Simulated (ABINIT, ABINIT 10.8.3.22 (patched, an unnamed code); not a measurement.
# Quasiparticle gap of BN (P6_3mc) in ABINIT

How does a plane-wave GW calculation on BN (P6_3mc) run from the first input to the gap?

Main program and level: ABINIT 10.8.3.22 (patched build); PBEsol and many-body steps on it, plane waves.

The database entry behind the starting cell has ideal inner coordinates that were not refined, so it need not match the best structure at ambient conditions.

## (1) Set-up

The structure is hexagonal, space group P6_3mc (No. 186). Conventional cell: a = 2.536 Å, b = 2.536 Å, c = 4.199 Å, α = 90.00°, β = 90.00°, γ = 120.00°. B has 4 N at 1.56 to 1.57 Å nearest. N has 4 B at 1.56 to 1.57 Å nearest. Farther neighbours and most contacts between anions are not listed.

The cell and positions come from the Crystallography Open Database and are kept as given unless a step says otherwise. This is not the form that BN usually takes at ambient conditions.

## (2) Ground state

This step: ABINIT 10.8.3.22 (patched build); DFT, PBEsol, plane waves, norm-conserving pseudopotentials.

The ground-state density comes first.

Input file run.abi:

```
acell 3*1.0 Angstrom
rprim 
  2.536000000002 -0.000000000000 0.000000000000
  -1.268000000000 2.196240423999 0.000000000000
  0.000000000000 0.000000000000 4.199000000000
ntypat 2
znucl 5 7
natom 4
typat 1 1 2 2
xred 
  0.666666666667 0.333333333333 0.000000000000
  0.333333333333 0.666666666667 0.500000000000
  0.666666666667 0.333333333333 0.375000000000
  0.333333333333 0.666666666667 0.875000000000
pp_dirpath "pseudos"
pseudos "B.upf, N.upf"
ecut 36
ngkpt 9 9 6
nshiftk 1
shiftk 0 0 0
kptopt 1
chksymbreak 0
nband 14
occopt 1
tolvrs 1e-10
nstep 60
prtwf 0
optforces 0
optstress 0
indata_prefix "in"
outdata_prefix "out"
tmpdata_prefix "tmp"
```

Command:

```bash
$ abinit run.abi > log
```

Numbers of over 12 decimals in the logs are rounded to 6 here.

Log:

```text
.Version 10.8.3.22 of ABINIT. v10.8.2 released Aug 2026.

 Symmetries : space group P6_3 m c (#186); Bravais hP (primitive hexag.)
================================================================================
 Values of the parameters that define the memory need of the present run
     intxc =       0    ionmov =       0      iscf =       7    lmnmax =       4
     lnmax =       4     mgfft =      45  mpssoang =       2    mqgrid =    3001
     natom =       4  nloc_mem =       1    nspden =       1   nspinor =       1
    nsppol =       1      nsym =      12    n1xccc =    2501    ntypat =       2
    occopt =       1   xclevel =       2
-    mband =          14        mffmem =           1         mkmem =          48
       mpw =        1665          nfft =       32805          nkpt =          48
================================================================================
  Rough estimation (10% accuracy) of disk space for files :
================================================================================

--------------------------------------------------------------------------------
------------- Echo of variables that govern the present computation ------------
--------------------------------------------------------------------------------
 -outvars: echo values of preprocessed input variables --------
            acell      1.8897261259E+00  1.8897261259E+00  1.8897261259E+00 Bohr

      chksymbreak           0
             ecut      3.60000000E+01 Hartree
-          fftalg         112

              ixc     -116133
              kpt      0.00000000E+00  0.00000000E+00  0.00000000E+00
                       1.11111111E-01  0.00000000E+00  0.00000000E+00
                       2.22222222E-01  0.00000000E+00  0.00000000E+00
                       3.33333333E-01  0.00000000E+00  0.00000000E+00
                       4.44444444E-01  0.00000000E+00  0.00000000E+00
                       1.11111111E-01  1.11111111E-01  0.00000000E+00
                       2.22222222E-01  1.11111111E-01  0.00000000E+00
                       3.33333333E-01  1.11111111E-01  0.00000000E+00
                       4.44444444E-01  1.11111111E-01  0.00000000E+00
   [... 37 further rows ...]
                       3.33333333E-01  2.22222222E-01  5.00000000E-01
                       3.33333333E-01  3.33333333E-01  5.00000000E-01
         kptrlatt        9    0    0      0    9    0      0    0    6
          kptrlen      4.31311091E+01
P           mkmem          48
            natom           4
            nband          14
            ngfft          27      27      45
             nkpt          48
            nstep          60
             nsym          12
           ntypat           2
              occ      2.000000  2.000000  2.000000  2.000000  2.000000  2.000000
                       2.000000  2.000000  0.000000  0.000000  0.000000  0.000000
                       0.000000  0.000000
        optforces           0
        optstress           0
            prtwf           0
            rprim      2.5360000000E+00 -0.0000000000E+00  0.0000000000E+00
[...]
spgroup         186

           tolvrs      1.00000000E-10

             xred      6.6666666667E-01  3.3333333333E-01 -1.9428902931E-16
[...]
znucl        5.00000    7.00000

================================================================================

 chkinp: Checking input parameters for consistency.

================================================================================
== DATASET  1 ==================================================================
-   mpi_nproc: 1, omp_nthreads: -1 (-1 if OMP is not activated)

--- !DatasetInfo
iteration_state: {dtset: 1, }
dimensions: {natom: 4, nkpt: 48, mband: 14, nsppol: 1, nspinor: 1, nspden: 1, mpw: 1665, }
cutoff_energies: {ecut:  36.0, pawecutdg:  -1.0, }
electrons: {nelect:   1.60000000E+01, charge:   0.00000000E+00, occopt:   1.00000000E+00, tsmear:   1.00000000E-02, }

 Real(R)+Recip(G) space primitive vectors, cartesian coordinates (Bohr,Bohr^-1):
 R(1)=  4.7923455  0.0000000  0.0000000  G(1)=  0.2086661  0.1204734  0.0000000
 R(2)= -2.3961727  4.1502929  0.0000000  G(2)=  0.0000000  0.2409468  0.0000000
 R(3)=  0.0000000  0.0000000  7.9349600  G(3)=  0.0000000  0.0000000  0.1260246
 Unit cell volume ucvol=  1.5782348E+02 bohr^3
 Angles (23,13,12)=  9.00000000E+01  9.00000000E+01  1.20000000E+02 degrees

 getcut: wavevector=  0.0000  0.0000  0.0000  ngfft=  27  27  45
         ecut(hartree)=     36.000   => boxcut(ratio)=   2.01065

--- Pseudopotential description ------------------------------------------------
- B Generated using ONCVPSP code by D. R. Hamann
-  5.00000   3.00000  180301                  znucl, zion, pspdat
12 -116133 1 -1 1534                          pspcod,pspxc,lmax,lloc,mmax
     nproj     2     2
  pspatm : epsatm=    3.20154509
         --- l  ekb(1:nproj) -->
[...]
pspatm: atomic psp has been read  and splines computed

- N Generated using ONCVPSP code by D. R. Hamann
-  7.00000   5.00000  180301                  znucl, zion, pspdat
12 -116133 1 -1 1058                          pspcod,pspxc,lmax,lloc,mmax
     nproj     2     2
  pspatm : epsatm=    5.26508482
         --- l  ekb(1:nproj) -->
[...]
pspatm: atomic psp has been read  and splines computed

   2.70932157E+02                                ecore*ucvol(ha*bohr**3)
--------------------------------------------------------------------------------

_setup2: Arith. and geom. avg. npw (full set) are    1627.907    1627.882

================================================================================

--- !BeginCycle
iteration_state: {dtset: 1, }
solver: {iscf: 7, nstep: 60, nline: 4, wfoptalg: 0, }
tolerances: {tolvrs: 1.00E-10, }

     iter   Etot(hartree)      deltaE(h)  residm     vres2
 ETOT  1  -26.654350494528    -2.665E+01 8.791E-02 1.809E+02
 ETOT  2  -26.689069441428    -3.472E-02 2.953E-02 1.187E+02
 ETOT  3  -26.741001070366    -5.193E-02 7.529E-03 6.757E-01
 ETOT  4  -26.741292587587    -2.915E-04 4.991E-03 5.689E-03
 ETOT  5  -26.741293995129    -1.408E-06 3.127E-03 4.254E-05
 ETOT  6  -26.741294004175    -9.046E-09 1.660E-03 7.629E-07
 ETOT  7  -26.741294004378    -2.031E-10 1.794E-03 2.018E-08
 ETOT  8  -26.741294004385    -6.366E-12 9.654E-04 1.023E-10
 ETOT  9  -26.741294004385     1.386E-13 9.999E-04 2.472E-12

 At SCF step    9       vres2   =  2.47E-12 < tolvrs=  1.00E-10 =>converged.

--- !ResultsGS
iteration_state: {dtset: 1, }
comment   : Summary of ground state results
lattice_vectors:
- [  4.7923455,  -0.0000000,   0.0000000, ]
- [ -2.3961727,   4.1502929,   0.0000000, ]
- [  0.0000000,   0.0000000,   7.9349600, ]
lattice_lengths: [   4.79235,    4.79235,    7.93496, ]
lattice_angles: [ 90.000,  90.000, 120.000, ] # degrees, (23, 13, 12)
lattice_volume:   1.5782348E+02
convergence: {deltae:  1.386E-13, res2:  2.472E-12, residm:  9.999E-04, diffor:  0.000E+00, }
etotal    :  -2.67412940E+01
entropy   :   0.00000000E+00
fermie    :   3.13182380E-01
cartesian_stress_tensor: null
pressure_GPa: null
xred      :
- [  6.6667E-01,   3.3333E-01,  -1.9429E-16,  B]
- [  3.3333E-01,   6.6667E-01,   5.0000E-01,  B]
- [  6.6667E-01,   3.3333E-01,   3.7500E-01,  N]
- [  3.3333E-01,   6.6667E-01,   8.7500E-01,  N]
cartesian_forces: null
force_length_stats: {min: null, max: null, mean: null, }

 Integrated electronic density in atomic spheres:
 ------------------------------------------------
 Atom  Sphere_radius  Integrated_density
[...]
4        2.00000          5.74574344
================================================================================

 ----iterations are completed or convergence reached----

 Mean square residual over all n,k,spin=   57.950E-07; max=  99.993E-05
 reduced coordinates (array xred) for    4 atoms
       0.666666666667      0.333333333333     -0.000000000000
       0.333333333333      0.666666666667      0.500000000000
       0.666666666667      0.333333333333      0.375000000000
       0.333333333333      0.666666666667      0.875000000000
 rms dE/dt=  0.0000E+00; max dE/dt=  0.0000E+00; dE/dt below (all hartree)
    1       0.000000000000      0.000000000000      0.000000000000
    2       0.000000000000      0.000000000000      0.000000000000
    3       0.000000000000      0.000000000000      0.000000000000
    4       0.000000000000      0.000000000000      0.000000000000

 cartesian coordinates (angstrom) at end:
    1      1.268000     0.732080    -0.000000
    2      6.7e-13     1.464160     2.099500
    3      1.268000     0.732080     1.574625
    4      6.7e-13     1.464160     3.674125
 length scales=  1.889726125908  1.889726125908  1.889726125908 bohr
              =  1.000000000000  1.000000000000  1.000000000000 angstroms
 prteigrs : about to open file out_EIG
 Fermi (or HOMO) energy (hartree) =   0.31318   Average Vxc (hartree)=  -0.48363
 Eigenvalues (hartree) for nkpt=  48  k points:
 kpt#   1, nband= 14, wtk=  0.00206, kpt=  0.0000  0.0000  0.0000 (reduced coord)
  -0.44125   -0.28497   -0.09466    0.23440    0.23440    0.30390    0.31318    0.31318
   0.62356    0.62356    0.62966    0.66947    0.71368    0.75417
 prteigrs : prtvol=0 or 1, do not print more k-points.

--- !EnergyTerms
iteration_state     : {dtset: 1, }
comment             : Components of total free energy in Hartree
kinetic             :  1.88154370718603E+01
hartree             :  3.54694844645595E+00
xc                  : -8.68454557756272E+00
Ewald energy        : -2.63954347709457E+01
psp_core            :  1.71667842266042E+00
local_psp           : -1.35821952004040E+01
non_local_psp       : -2.15818239644881E+00
total_energy        : -2.67412940043846E+01
total_energy_eV     : -7.27667679870644E+02
band_energy         :  2.52404373944825E-01

== END DATASET(S) ==============================================================
================================================================================

 -outvars: echo values of variables after computation  --------
           etotal     -2.6741294004E+01
            nband          14
             nkpt          48
          spgroup         186
 [... the other variables as echoed above ...]

 Calculation completed.
```

Elapsed: 26 s, on 1 MPI rank of Arm Neoverse V1, shared host; peak memory 0.07 GiB.

This step gave:

```yaml
total_energy: -727.6677 eV
gap: 5.041 eV
k_of_the_valence_top: 0, 0, 0
k_of_the_conduction_bottom: 0.3333, 0.3333, 0
least_direct_gap: 8.317 eV
```

The gap is indirect, with the least direct gap 3.28 eV higher.

(Part 1 of 3 ends here.)

[Paths, hosts, dates, memory and timing lines, banners, echoed tables and standing remarks are left out of the program output.]

[Logs are printed without paths, hosts, clocks, repeated set-up lines and the standing remarks that a program may print on its own settings, such as how far it seeks lower states.]

[Runs of the session that timed out or met a known fault of the program may be left out.]

[Hosts, paths, dates, database ids (printed as entryN), source tags and the programs' standing remarks are cut or masked in the printed files.]

[G0W0 gaps are taken among the corrected bands and points alone; a level outside them can change the order at an edge.]

[Where the unnamed code stands beside ABINIT at settings called matched, ABINIT's density can come from a denser mesh and the files from another edition; pairs whose starting gaps differed by over 0.03 eV were left out, so agreement reads better than it is.]
